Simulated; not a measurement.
# Hyperfine shifts in LiMnP2O7 from spin-polarised DFT

How far does Mn shift the 7Li, 31P and 17O resonances of LiMnP2O7 at 340 K?

Main program and level: unnamed code; DFT, PBEsol+U, plane-wave PAW, default files (PAW set soft_2), collinear spin, scalar-relativistic.

### Step 1. Starting point

The cell holds 22 atoms: 2 Mn, 4 P, 14 O and 2 Li. Cell: a = 9.184 Å, b = 5.305 Å, c = 5.306 Å, α = 100.4°, β = 100.9°, γ = 101.0°.

The cell is a computed entry of the Materials Project; it need not be the form that is stable at ambient conditions. The run's cell holds 22 atoms, a multiple of the primitive cell, so that one ion can be reversed against another. The atoms were relaxed beforehand at this level of theory at fixed cell, with all moments parallel.

### Step 2. Saturated spin state

The hyperfine field is read from the state with all Mn moments parallel, which stands for the saturated paramagnet. A Hubbard U holds the open shell closer to the ion than the plain functional does, which changes how much spin reaches the ligands.

The input, input.yaml:

```yaml
crystal:
  lattice:
    - [9.1840937, 0.0, 0.0]
    - [-1.01102366, 5.20735856, 0.0]
    - [-1.00679802, -1.17250635, 5.07587485]
  atoms:
    - { symbol: Mn, position: [5.62239e-05, 0.8708938212, 0.1290439038], spin: 4.0 }
    - { symbol: Mn, position: [0.5000562239, 0.8708938212, 0.1290439038], spin: 4.0 }
    - { symbol: P, position: [0.2044299685, 0.7367700267, 0.6622314334] }
    - { symbol: P, position: [0.7044299685, 0.7367700267, 0.6622314334] }
    - { symbol: P, position: [0.2955789217, 0.3378277466, 0.2633663338] }
    - { symbol: P, position: [0.7955789217, 0.3378277466, 0.2633663338] }
    - { symbol: O, position: [0.1346158213, 0.8738729976, 0.4550630289] }
    - { symbol: O, position: [0.6346158213, 0.8738729976, 0.4550630289] }
    - { symbol: O, position: [0.3652671068, 0.5451742431, 0.1261697405] }
    - { symbol: O, position: [0.8652671068, 0.5451742431, 0.1261697405] }
    - { symbol: O, position: [0.358284684, 0.923800985, 0.8240911338] }
    - { symbol: O, position: [0.858284684, 0.923800985, 0.8240911338] }
    - { symbol: O, position: [0.1417801195, 0.1757776656, 0.0762660124] }
    - { symbol: O, position: [0.6417801195, 0.1757776656, 0.0762660124] }
    - { symbol: O, position: [0.4036718859, 0.175745899, 0.3625283398] }
    - { symbol: O, position: [0.9036718859, 0.175745899, 0.3625283398] }
    - { symbol: O, position: [0.0963228759, 0.6374178127, 0.8244126585] }
    - { symbol: O, position: [0.5963228759, 0.6374178127, 0.8244126585] }
    - { symbol: O, position: [0.249909564, 0.4771194318, 0.5228102163] }
    - { symbol: O, position: [0.749909564, 0.4771194318, 0.5228102163] }
    - { symbol: Li, position: [0.5000828286, 0.2507473706, 0.7488681988] }
    - { symbol: Li, position: [1.0000828286, 0.2507473706, 0.7488681988] }
magnetization:
  spin_polarized: true
kpoints:
  mp_grid: { grid: [3, 5, 5] }
scf:
  lower_state_search: "off"
  occupations: { method: fermi_dirac, width: 0.02 }
hamiltonian:
  xc: pbesol
  hubbard: [{ species: Mn, l: d, u_eff: 3.9 }]
output:
  efg:
    contact_densities: true
    quadrupole_moments_barn: { Mn: 0.33, O: -0.02558, Li: -0.0401 }
  forces: false
  write_density: true
  write_potential: true
  elf: true
  volumetric_format: npy
```

On the command line:

```
$ dft run input.yaml --threads 4 --pin off --max-ram 16384MiB --backend cpu --events-out ev --progress --plain --runs-dir out
```

Numbers of over 12 decimals in the logs are rounded to 6 here.

The log of the run:

```text
[a pick of lines, long numbers rounded; other set-up, energy and force rows are left out]
Functional definition: PBEsol
Crystal: 22 atoms, lattice volume = 242.753 Å³
Basis set: ecut = 420 eV, 4741 PW (Γ)
Symmetry: 2 space group operations
Magnetic group: BNS 1.1 (UNI 1), of the structure as read, at distance tolerance 6.2e-5 Å
k-points: 38 of 75 (time reversal used)
Functional: x = pbesol(κ = 0.804, μ = 0.123457), c = pbesol(β = 0.046)
SCF iter   1: F=—  HF=-18991.266398 eV  |F-HF|=—  |Δ(HF+E_count)|=         —  Δρ=2.63e-1 (↑1.15e-1 ↓2.63e-1)  dr2=4.51e2  dr2_m=1.45e1  M=3.827 μB ∫|m|=4.194 μB  β_m=0.30  ethr=3.10e-3  ⟨swp⟩=7.1  Hψ=32917  notcnv=0  defer=201
preconditioner: auto → Kerker (q_TF=auto, 2.489 Å⁻¹)  [metal: Δε(μ)=0.001 eV  Ē_g=15.346 eV  σ=0.020 eV  W_gap=0.01  n_scr=58 (ndim 8)  ℏωp=26.1 eV  f_vac=0.003  D(μ)=17.92/eV (n_scr^D=196)]
SCF iter   2: F=—  HF=-18972.149880 eV  |F-HF|=—  |Δ(HF+E_count)|=    1.91e1  Δρ=7.77e-2 (↑7.77e-2 ↓7.51e-2)  dr2=3.71e1  dr2_m=8.80e-1  M=8.000 μB ∫|m|=8.426 μB  β_m=0.30  ethr=3.10e-3  ⟨swp⟩=5.1  Hψ=21922  notcnv=0  defer=1208
preconditioner: auto → Resta (q_TF=auto, 2.489 Å⁻¹)  ε∞=3.6  [insulator: Δε(μ)=0.583 eV  Ē_g=16.061 eV  σ=0.020 eV  W_gap=1.00  n_scr=58 (ndim 8)  ℏωp=26.1 eV  f_vac=0.000  D(μ)=0.00/eV (n_scr^D=0)  ε∞_Penn≈3.6]
SCF iter   3: F=—  HF=-18965.254330 eV  |F-HF|=—  |Δ(HF+E_count)|=    6.90e0  Δρ=4.55e-2 (↑3.91e-2 ↓4.55e-2)  dr2=1.05e1  dr2_m=5.37e-1  M=8.000 μB ∫|m|=8.552 μB  β_m=0.30  ethr=3.10e-3  ⟨swp⟩=3.6  Hψ=15024  notcnv=0  defer=1348
SCF iter   4: F=—  HF=-18963.840566 eV  |F-HF|=—  |Δ(HF+E_count)|=    1.41e0  Δρ=2.53e-2 (↑2.12e-2 ↓2.53e-2)  dr2=2.34e0  dr2_m=4.21e-1  M=8.000 μB ∫|m|=8.666 μB  β_m=0.41  ethr=3.10e-3  ⟨swp⟩=3.1  Hψ=14629  notcnv=0  defer=1400
SCF iter   5: F=—  HF=-18964.081174 eV  |F-HF|=—  |Δ(HF+E_count)|=   2.41e-1  Δρ=1.33e-2 (↑1.03e-2 ↓1.33e-2)  dr2=5.65e-1  dr2_m=1.04e-1  M=8.000 μB ∫|m|=8.669 μB  β_m=0.56  ethr=1.67e-3  ⟨swp⟩=3.4  Hψ=12486  notcnv=0  defer=1400
SCF iter   6: F=—  HF=-18964.293365 eV  |F-HF|=—  |Δ(HF+E_count)|=   2.12e-1  Δρ=2.45e-3 (↑2.45e-3 ↓2.43e-3)  dr2=4.85e-2  dr2_m=2.28e-3  M=8.000 μB ∫|m|=8.666 μB  β_m=0.60  ethr=4.04e-4  ⟨swp⟩=3.4  Hψ=12107  notcnv=0  defer=1400
SCF iter   7: F=—  HF=-18964.295857 eV  |F-HF|=—  |Δ(HF+E_count)|=   2.49e-3  Δρ=1.41e-3 (↑1.41e-3 ↓9.27e-4)  dr2=1.16e-2  dr2_m=8.08e-4  M=8.000 μB ∫|m|=8.647 μB  β_m=0.65  ethr=3.47e-5  ⟨swp⟩=3.0  Hψ=12150  notcnv=0  defer=1399
SCF iter   8: F=—  HF=-18964.298558 eV  |F-HF|=—  |Δ(HF+E_count)|=   2.70e-3  Δρ=5.72e-4 (↑3.81e-4 ↓5.72e-4)  dr2=2.19e-3  dr2_m=9.52e-5  M=8.000 μB ∫|m|=8.640 μB  β_m=0.82  ethr=8.25e-6  ⟨swp⟩=2.5  Hψ=10040  notcnv=0  defer=1399
SCF iter   9: F=—  HF=-18964.300053 eV  |F-HF|=—  |Δ(HF+E_count)|=   1.50e-3  Δρ=3.61e-4 (↑3.61e-4 ↓3.41e-4)  dr2=1.00e-3  dr2_m=5.96e-6  M=8.000 μB ∫|m|=8.633 μB  β_m=0.75  ethr=1.57e-6  ⟨swp⟩=3.1  Hψ=11797  notcnv=0  defer=1399
SCF iter  10: F=—  HF=-18964.300086 eV  |F-HF|=—  |Δ(HF+E_count)|=   3.28e-5  Δρ=1.22e-4 (↑1.22e-4 ↓6.70e-5)  dr2=5.97e-5  dr2_m=3.03e-6  M=8.000 μB ∫|m|=8.630 μB  β_m=0.78  ethr=7.18e-7  ⟨swp⟩=2.1  Hψ=10902  notcnv=0  defer=1399
SCF iter  11: F=—  HF=-18964.300370 eV  |F-HF|=—  |Δ(HF+E_count)|=   2.83e-4  Δρ=6.19e-5 (↑6.19e-5 ↓3.43e-5)  dr2=1.57e-5  dr2_m=9.72e-7  M=8.000 μB ∫|m|=8.629 μB  β_m=0.78  ethr=4.26e-8  ⟨swp⟩=2.6  Hψ=10861  notcnv=0  defer=1399
SCF iter  12: F=—  HF=-18964.300371 eV  |F-HF|=—  |Δ(HF+E_count)|=   1.04e-6  Δρ=2.11e-5 (↑2.11e-5 ↓1.61e-5)  dr2=2.20e-6  dr2_m=6.11e-8  M=8.000 μB ∫|m|=8.629 μB  β_m=0.80  ethr=1.12e-8  ⟨swp⟩=2.0  Hψ=11176  notcnv=0  defer=1399
SCF iter  13: F=—  HF=-18964.300372 eV  |F-HF|=—  |Δ(HF+E_count)|=   1.34e-6  Δρ=1.24e-5 (↑1.24e-5 ↓5.93e-6)  dr2=6.49e-7  dr2_m=3.13e-8  M=8.000 μB ∫|m|=8.629 μB  β_m=0.77  ethr=1.57e-9  ⟨swp⟩=2.4  Hψ=11038  notcnv=0  defer=1399
SCF iter  14: F=-18964.300372 eV  HF=-18964.300372 eV  |F-HF|=1.70e-8  |Δ(HF+E_count)|=   9.93e-8  Δρ=2.91e-6 (↑2.89e-6 ↓2.91e-6)  dr2=6.58e-8  dr2_m=8.46e-10  M=8.000 μB ∫|m|=8.629 μB  ethr=7.14e-11  ⟨swp⟩=14.5  Hψ=44884  notcnv=0
SCF 1 converged in 14 iterations: F = -18964.300372 eV  dr2 = 6.58e-8
SCF converged after 14 iterations
Magnetization: 8.0000 μB (74.0000 up, 66.0000 down)
Absolute magnetization: 8.6470 μB (∫|ρ↑−ρ↓|, with the PAW one-centre terms)
Per-site moments (μB) at R_I (Å): [(3.379772, 0.791956), (3.379772, 0.791956), (0.00390451, 0.624603), (0.00390451, 0.624603), (0.00390044, 0.624533), (0.00390044, 0.624533), (-0.012749, 0.632032), (-0.012749, 0.632032), (-0.012789, 0.631980), (-0.012789, 0.631980), (-0.027490, 0.641107), (-0.027490, 0.641107), (-0.027691, 0.641185), (-0.027691, 0.641185), (0.025861, 0.624533), (0.025861, 0.624533), (0.025886, 0.624603), (0.025886, 0.624603), (0.00804122, 0.663395), (0.00804122, 0.663395), (0.000429306, 0.827706), (0.000429306, 0.827706)]
Free energy (F): -18964.300372 eV
Fermi energy:    5.312446 eV
--- PAW observables at the nuclei: V_zz in 10²¹ V/m², potentials from the cell's mean, atoms counted from 1 ---
  atom   1  Mn V_zz =    -3.962660   η = 0.0822   by run symmetry: allowed   C_q = -31.6195 MHz
[...]
atom   4  P  V_zz =    +5.282281   η = 0.4446   by run symmetry: allowed
            electrostatic potential = -1488.911953 V   contact ρ = 15949.556635 e/Å³   contact ρ_s (e/Å³): all electrons +0.267748, valence +0.262744
  atom   5  P  V_zz =    +5.273108   η = 0.4497   by run symmetry: allowed
            electrostatic potential = -1488.911139 V   contact ρ = 15949.553871 e/Å³   contact ρ_s (e/Å³): all electrons +0.267340, valence +0.262349
  atom   6  P  V_zz =    +5.273108   η = 0.4497   by run symmetry: allowed
            electrostatic potential = -1488.911139 V   contact ρ = 15949.553871 e/Å³   contact ρ_s (e/Å³): all electrons +0.267340, valence +0.262349
  atom   7  O  V_zz =   +11.515111   η = 0.2760   by run symmetry: allowed   C_q = -7.1223 MHz
            electrostatic potential = -620.153368 V   contact ρ = 2141.844051 e/Å³   contact ρ_s (e/Å³): all electrons -0.110147, valence -0.130916
  atom   8  O  V_zz =   +11.515111   η = 0.2760   by run symmetry: allowed   C_q = -7.1223 MHz
            electrostatic potential = -620.153368 V   contact ρ = 2141.844051 e/Å³   contact ρ_s (e/Å³): all electrons -0.110147, valence -0.130916
  atom   9  O  V_zz =   +11.509264   η = 0.2748   by run symmetry: allowed   C_q = -7.1187 MHz
            electrostatic potential = -620.151807 V   contact ρ = 2141.841841 e/Å³   contact ρ_s (e/Å³): all electrons -0.113167, valence -0.133908
  atom  10  O  V_zz =   +11.509264   η = 0.2748   by run symmetry: allowed   C_q = -7.1187 MHz
            electrostatic potential = -620.151807 V   contact ρ = 2141.841841 e/Å³   contact ρ_s (e/Å³): all electrons -0.113167, valence -0.133908
  atom  11  O  V_zz =   +10.067867   η = 0.6452   by run symmetry: allowed   C_q = -6.2272 MHz
            electrostatic potential = -620.122399 V   contact ρ = 2142.549034 e/Å³   contact ρ_s (e/Å³): all electrons +0.072161, valence +0.012005
  atom  12  O  V_zz =   +10.067867   η = 0.6452   by run symmetry: allowed   C_q = -6.2272 MHz
            electrostatic potential = -620.122399 V   contact ρ = 2142.549034 e/Å³   contact ρ_s (e/Å³): all electrons +0.072161, valence +0.012005
  atom  13  O  V_zz =   +10.066847   η = 0.6480   by run symmetry: allowed   C_q = -6.2266 MHz
            electrostatic potential = -620.118691 V   contact ρ = 2142.548868 e/Å³   contact ρ_s (e/Å³): all electrons +0.069361, valence +0.008870
  atom  14  O  V_zz =   +10.066847   η = 0.6480   by run symmetry: allowed   C_q = -6.2266 MHz
            electrostatic potential = -620.118691 V   contact ρ = 2142.548868 e/Å³   contact ρ_s (e/Å³): all electrons +0.069361, valence +0.008870
  atom  15  O  V_zz =    +9.139045   η = 0.3623   by run symmetry: allowed   C_q = -5.6527 MHz
            electrostatic potential = -620.839191 V   contact ρ = 2142.850939 e/Å³   contact ρ_s (e/Å³): all electrons +0.531048, valence +0.568528
  atom  16  O  V_zz =    +9.139045   η = 0.3623   by run symmetry: allowed   C_q = -5.6527 MHz
            electrostatic potential = -620.839191 V   contact ρ = 2142.850939 e/Å³   contact ρ_s (e/Å³): all electrons +0.531048, valence +0.568528
  atom  17  O  V_zz =    +9.139387   η = 0.3640   by run symmetry: allowed   C_q = -5.6529 MHz
            electrostatic potential = -620.839475 V   contact ρ = 2142.848820 e/Å³   contact ρ_s (e/Å³): all electrons +0.531879, valence +0.569384
  atom  18  O  V_zz =    +9.139387   η = 0.3640   by run symmetry: allowed   C_q = -5.6529 MHz
            electrostatic potential = -620.839475 V   contact ρ = 2142.848820 e/Å³   contact ρ_s (e/Å³): all electrons +0.531879, valence +0.569384
  atom  19  O  V_zz =   +14.179595   η = 0.2870   by run symmetry: allowed   C_q = -8.7704 MHz
            electrostatic potential = -619.256217 V   contact ρ = 2140.795422 e/Å³   contact ρ_s (e/Å³): all electrons +0.146387, valence +0.158430
  atom  20  O  V_zz =   +14.179595   η = 0.2870   by run symmetry: allowed   C_q = -8.7704 MHz
            electrostatic potential = -619.256217 V   contact ρ = 2140.795422 e/Å³   contact ρ_s (e/Å³): all electrons +0.146387, valence +0.158430
  atom  21  Li V_zz =    +0.248646   η = 0.2575   by run symmetry: allowed   C_q = -0.2411 MHz
            electrostatic potential = -168.707409 V   contact ρ = 92.890410 e/Å³   contact ρ_s (e/Å³): all electrons +0.007861, valence +0.007735
  atom  22  Li V_zz =    +0.248646   η = 0.2575   by run symmetry: allowed   C_q = -0.2411 MHz
            electrostatic potential = -168.707409 V   contact ρ = 92.890410 e/Å³   contact ρ_s (e/Å³): all electrons +0.007861, valence +0.007735
--- Band table (eV; the first three rows and the last of 76) ---
  k-point 0 ↑: bands = ["-76.2930", "-76.2930", "-45.2231", "-45.2230", "-45.2203", "-45.2203", "-44.8502", "-44.8502", "-37.3602", "-37.3602", "-16.3688", "-16.2287", "-14.8562", "-14.8232", "-13.8761", "-13.7259", "-13.3670", "-12.9933", "-12.9905", "-12.9592", "-12.9430", "-12.8469", "-12.7293", "-12.7053", "-5.2861", "-5.1880", "-3.5353", "-2.2935", "-2.1876", "-2.1576", "-1.5826", "-1.5134", "-1.0525", "-0.9963" [...]
  k-point 1 ↑: bands = ["-76.2930", "-76.2930", "-45.2231", "-45.2230", "-45.2203", "-45.2203", "-44.8502", "-44.8502", "-37.3602", "-37.3602", "-16.3243", "-16.2027", "-14.9330", "-14.9298", "-13.8105", "-13.6987", "-13.3207", "-13.0208", "-12.9830", "-12.9746", "-12.9182", "-12.8360", "-12.7347", "-12.7300", "-5.2727", "-5.2543", "-3.3519", "-2.6929", "-2.1490", "-2.0861", "-1.5709", "-1.4789", "-1.0283", "-0.9837" [...]
  k-point 2 ↑: bands = ["-76.2930", "-76.2930", "-45.2231", "-45.2230", "-45.2204", "-45.2204", "-44.8502", "-44.8502", "-37.3602", "-37.3602", "-16.2409", "-16.1557", "-15.0975", "-15.0527", "-13.7152", "-13.6669", "-13.2277", "-13.0699", "-13.0131", "-12.9730", "-12.8634", "-12.8113", "-12.7864", "-12.7487", "-5.3462", "-5.2513", "-3.0643", "-3.0360", "-2.1964", "-2.0159", "-1.5257", "-1.4304", "-0.9933", "-0.9570" [...]
  k-point 37 ↓: bands = ["-71.9864", "-71.9864", "-41.2228", "-41.2227", "-41.2156", "-41.2156", "-40.1860", "-40.1859", "-37.3590", "-37.3589", "-16.2324", "-16.1642", "-15.0543", "-15.0045", "-13.6944", "-13.6648", "-13.3161", "-13.0347", "-12.9839", "-12.9379", "-12.8728", "-12.8014", "-12.6985", "-12.6501", "-5.3235", "-5.1849", "-2.9634", "-2.5822", "-1.9370", "-1.6916", "-1.1448", "-1.1069", "-0.7141", "-0.4742 [...]
Occupation matrices written to <dir>
```

Run time: 1.8 min. Hardware: 4 threads of Arm Neoverse V1, shared host; peak memory 1.9 GiB.

The cell holds 8.00 μB on 2 Mn, so S = 2.00. The contact field is B = (2μ₀/3) μB ρ_s, 7.769 T for 1 e/Å³, and A_iso = γB/(2πS) sums over all ions. The valence part leaves out the polarisation of the shells that the files keep in the core (H has none; for Li and Na most or all inner electrons count as valence):

```tsv
site	atom	atoms in cell	links to Mn	field (T)	valence part (T)	A_iso (MHz)
Li	21	2	3 Mn through links of 99° (2) and 111° (2)	0.0611	0.0601	0.505
P	3	4	3 Mn through links of 128° (2) and 152° (1)	2.08	2.04	17.9
O(1)	7	4	bonded to 1 Mn at 1.92 Å	-0.856	-1.02	2.47
O(2)	11	2	bonded to 1 Mn at 1.97 Å	0.561	0.0933	-1.62
O(3)	13	2	bonded to 1 Mn at 1.97 Å	0.539	0.0689	-1.56
O(4)	15	4	bonded to 1 Mn at 2.27 Å	4.13	4.42	-11.9
O(5)	19	2	no Mn within 3.2 Å	1.14	1.23	-3.28
```

Spin density in the ac plane at fractional y = 0.871, with atoms of Mn and O within 0.2 Å of it.

Ten even steps from '_' (-0.1 e/Å³) to '@' (6.2 e/Å³), each cell a mean:
```
____________________________________________________
____________________________________________________
____________________________________________________
____________________________________________________
____________________________________________________
____________________________________________________
____________________________________________________
____________________________________________________
____________________________________________________
____________________________________________________
____________________________________________________
==..____________________::==..____________________::
@@==..________________..**@@==..________________..**
##--__________________..++##--__________________..++
..______________________....______________________..
```
Columns run along a (9.2 Å), rows up along c (5.3 Å). Atoms in or near the plane, at fractional coordinates: Mn at (0.00, 0.13), Mn at (0.50, 0.13), O at (0.13, 0.46), O at (0.63, 0.46).

[end of part 1 of 2]

[Logs are printed without paths, hosts, clocks, repeated set-up lines and the standing remarks that a program may print on its own settings, such as how far it seeks lower states.]

[Hosts, paths, dates, database ids (printed as entryN), source tags and the programs' standing remarks are cut or masked in the printed files.]
